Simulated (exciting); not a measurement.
## TlI: the Tl L₃ edge from the Bethe–Salpeter equation

Aim: the Tl L₃ absorption edge of TlI with the electron–hole interaction treated explicitly, and what each term of the kernel does.

Calculated with exciting sodium; X-ray absorption, core-level Bethe-Salpeter equation, exchange and statically screened direct term, Tamm-Dancoff, all-electron LAPW+lo LDA.

The database entry behind the starting cell differs from later determinations by our own check (0.1 to 0.3 % short, probably kX units), so it need not match the best structure at ambient conditions.

## Step 1: Starting point

Symmetry: Pm-3m, No. 221, cubic system. The conventional cell has a = 4.198 Å, b = 4.198 Å, c = 4.198 Å, α = 90.00°, β = 90.00°, γ = 90.00°. Nearest to Tl lie 8 I at 3.64 Å. I has 8 Tl at 3.64 Å nearest. Farther neighbours and most contacts between anions are not listed.

As a file:

```
Tl I
1.0
     4.19800    0.00000    0.00000
     0.00000    4.19800    0.00000
     0.00000    0.00000    4.19800
Tl I
1 1
Cartesian
  0.0000 0.0000 0.0000
  2.0990 2.0990 2.0990
```

Differences between curves are given as r.m.s. difference over r.m.s. height.

## Step 2: The self-consistent potential

The species files are the program's own, with muffin-tin radii set in the input.

Contents of input.xml:

```
<input>
  <title>TlI</title>
  <structure speciespath="." autormt="false" epslat="1.0e-5">
    <crystal>
      <basevect>7.9330702697 0.0000000000 0.0000000000</basevect>
      <basevect>0.0000000000 7.9330702697 0.0000000000</basevect>
      <basevect>0.0000000000 0.0000000000 7.9330702697</basevect>
    </crystal>
    <species speciesfile="Tl.xml" rmt="2.300">
      <atom coord="0.0000000000 0.0000000000 0.0000000000"/>
    </species>
    <species speciesfile="I.xml" rmt="2.300">
      <atom coord="0.5000000000 0.5000000000 0.5000000000"/>
    </species>
  </structure>
  <groundstate do="fromscratch" xctype="LDA_PW" ngridk="4 4 4" rgkmax="7" gmaxvr="14" nempty="8" swidth="0.001" maxscl="100" epsengy="1e-5"/>
</input>
```

On the command line:

```bash
> OMP_NUM_THREADS=1 mpirun -n 4 exciting
```

The program printed:

```text
EXCITING SODIUM started
********************************************************************************
* Ground-state run starting from atomic densities                              *
********************************************************************************
+ Starting initialization                                                      +
 Lattice vectors (cartesian) :
      7.9330702697      0.0000000000      0.0000000000
      0.0000000000      7.9330702697      0.0000000000
      0.0000000000      0.0000000000      7.9330702697
 Reciprocal lattice vectors (cartesian) :
      0.7920244109      0.0000000000      0.0000000000
      0.0000000000      0.7920244109      0.0000000000
      0.0000000000      0.0000000000      0.7920244109
 Unit cell volume                           :     499.2567020959
 Brillouin zone volume                      :       0.4968390257
 Species :    1 (Tl)
     parameters loaded from                 :    Tl.xml
     name                                   :    thallium
     nuclear charge                         :     -81.00000000
     electronic charge                      :      81.00000000
     atomic mass                            :  372567.96410000
     muffin-tin radius                      :       2.30000000
     # of radial points in muffin-tin       :     600
     atomic positions (lattice) :
       1 :   0.00000000  0.00000000  0.00000000
 Species :    2 (I)
     parameters loaded from                 :    I.xml
     name                                   :    iodine
     nuclear charge                         :     -53.00000000
     electronic charge                      :      53.00000000
     atomic mass                            :  231332.69700000
     muffin-tin radius                      :       2.30000000
     # of radial points in muffin-tin       :     400
     atomic positions (lattice) :
       1 :   0.50000000  0.50000000  0.50000000
 Total number of atoms per unit cell        :       2
 Spin treatment                             :    spin-unpolarised
 Number of Bravais lattice symmetries       :      48
 Number of crystal symmetries               :      48
 k-point grid                               :       4    4    4
 Total number of k-points                   :      10
 k-point set is reduced with crystal symmetries
 R^MT_min * |G+k|_max (rgkmax)              :       7.00000000
 Species with R^MT_min                      :       1 (Tl)
 Maximum |G+k| for APW functions            :       3.04347826
 Maximum |G| for potential and density      :      14.00000000
 G-vector grid sizes                        :      36    36    36
 Total number of G-vectors                  :   23031
 Maximum angular momentum used for
     APW functions                          :       8
     computing H and O matrix elements      :       8
     potential and density                  :       8
     inner part of muffin-tin               :       2
 Total nuclear charge                       :    -134.00000000
 Total electronic charge                    :     134.00000000
 Total core charge                          :      98.00000000
 Total valence charge                       :      36.00000000
 Number of empty states                     :       8
 Total number of valence states             :      27
 Maximum Hamiltonian size                   :     311
 Maximum number of plane-waves              :     280
 Total number of local-orbitals             :      31
 Exchange-correlation type                  :       3
     Perdew-Wang, Phys. Rev. B 45, 13244 (1992)
 Smearing scheme                            :    Gaussian
 Smearing width                             :       0.00100000
 Using multisecant Broyden potential mixing
+ Ending initialization                                                        +
********************************************************************************
* Groundstate module started                                                   *
********************************************************************************
 Output level for this task is set to normal
+ Self-consistent loop started                                                 +
 Density and potential initialised from atomic data
+ SCF iteration number :    1                                                  +
 Total energy                               :    -27382.14223377
 _______________________________________________________________
 Fermi energy                               :         0.14736180
 Kinetic energy                             :     31038.54752835
 Coulomb energy                             :    -57874.09849299
 Exchange energy                            :      -532.98537286
 Correlation energy                         :       -13.60589628
 DOS at Fermi energy (states/Ha/cell)       :         0.00000000
 Electron charges :
     core                                   :        98.00000000
     core leakage                           :         0.00192776
     valence                                :        36.00000000
     interstitial                           :         5.68447393
     charge in muffin-tin spheres :
                  atom     1    Tl          :        78.21822621
                  atom     2     I          :        50.09729986
     total charge in muffin-tins            :       128.31552607
     total charge                           :       134.00000000
 Estimated fundamental gap                  :         0.07147530
        valence-band maximum at    3      0.5000  0.0000  0.0000
     conduction-band minimum at   10      0.5000  0.5000  0.5000
[... further iterations ...]
| Convergence targets achieved. Performing final SCF iteration                 +
 Total energy                               :    -27390.86225306
 _______________________________________________________________
 Fermi energy                               :         0.13145740
 Kinetic energy                             :     31032.32045109
 Coulomb energy                             :    -57876.53328460
 Exchange energy                            :      -533.04357655
 Correlation energy                         :       -13.60584299
 DOS at Fermi energy (states/Ha/cell)       :         0.00000000
 Electron charges :
     core                                   :        98.00000000
     core leakage                           :         0.00191623
     valence                                :        36.00000000
     interstitial                           :         5.74474288
     charge in muffin-tin spheres :
                  atom     1    Tl          :        78.31499383
                  atom     2     I          :        49.94026328
     total charge in muffin-tins            :       128.25525712
     total charge                           :       134.00000000
 Estimated fundamental gap                  :         0.05755846
        valence-band maximum at    3      0.5000  0.0000  0.0000
     conduction-band minimum at   10      0.5000  0.5000  0.5000
+ Self-consistent loop stopped                                                 +
 STATE.OUT is written
********************************************************************************
* Groundstate module stopped                                                   *
********************************************************************************
 Total time spent (seconds)                 :        23.35
- CAUTION! Warnings have been written in file WARNING.OUT !                    -
| EXCITING SODIUM stopped                                                      =
```

Wall time 24 s (4 MPI ranks of Arm Neoverse V2, shared host).

The warnings file holds hints only, no warning.

The mesh shows a gap of 1.57 eV. Core levels (Dirac, from the valence top):

```
atom  level  energy (eV)
  Tl  3s1/2      -3622.0
  Tl  3p1/2      -3348.1
  Tl  3p3/2      -2889.3
  Tl  3d3/2      -2436.6
  Tl  3d5/2      -2338.6
  Tl  4s1/2       -803.7
  Tl  4p1/2       -685.8
  Tl  4p3/2       -574.0
  Tl  4d3/2       -381.4
  Tl  4d5/2       -360.5
  Tl  4f5/2       -111.6
  Tl  4f7/2       -107.0
  Tl  5s1/2       -125.6
```

## Step 3: A richer basis for the empty states

Each species file gets more local orbitals, built from u and its energy derivative at 0.15 Ha and u at 0.9 Ha.

input.xml is that of step 2.

Contents of SPECIES.xml, added lines:

```
<lo l="L">  <!-- L = 0, 1, 2, and 3 from Cs on -->
  <wf matchingOrder="0" trialEnergy="0.1500" searchE="false"/>
  <wf matchingOrder="1" trialEnergy="0.1500" searchE="false"/>
  <wf matchingOrder="0" trialEnergy="0.9000" searchE="false"/>
</lo>
```

On the command line:

```bash
> OMP_NUM_THREADS=1 mpirun -n 4 exciting
```

The program printed:

```text
EXCITING SODIUM started
********************************************************************************
* Ground-state run starting from atomic densities                              *
********************************************************************************
+ Starting initialization                                                      +
[... lattice and species ...]
 Spin treatment                             :    spin-unpolarised
 Number of Bravais lattice symmetries       :      48
[...]
+ Self-consistent loop stopped                                                 +
 STATE.OUT is written
********************************************************************************
* Groundstate module stopped                                                   *
********************************************************************************
 Total time spent (seconds)                 :        20.47
- CAUTION! Warnings have been written in file WARNING.OUT !                    -
| EXCITING SODIUM stopped                                                      =
[key lines of the parts left out:]
Total energy                               :    -27390.86256203
Fermi energy                               :         0.13157151
```

It took 22 s on 4 MPI ranks.

Against the first ground state the total energy moves by -4 meV an atom and the gap by 0.00 eV.

(Part 1 of 3 ends here.)

[Banner, clock and machine lines of the logs are left out without a mark of their own.]

[Logs are printed without paths, hosts, clocks, repeated set-up lines and the standing remarks that a program may print on its own settings, such as how far it seeks lower states.]

[Hosts, paths, dates, database ids (printed as entryN), source tags and the programs' standing remarks are cut or masked in the printed files.]
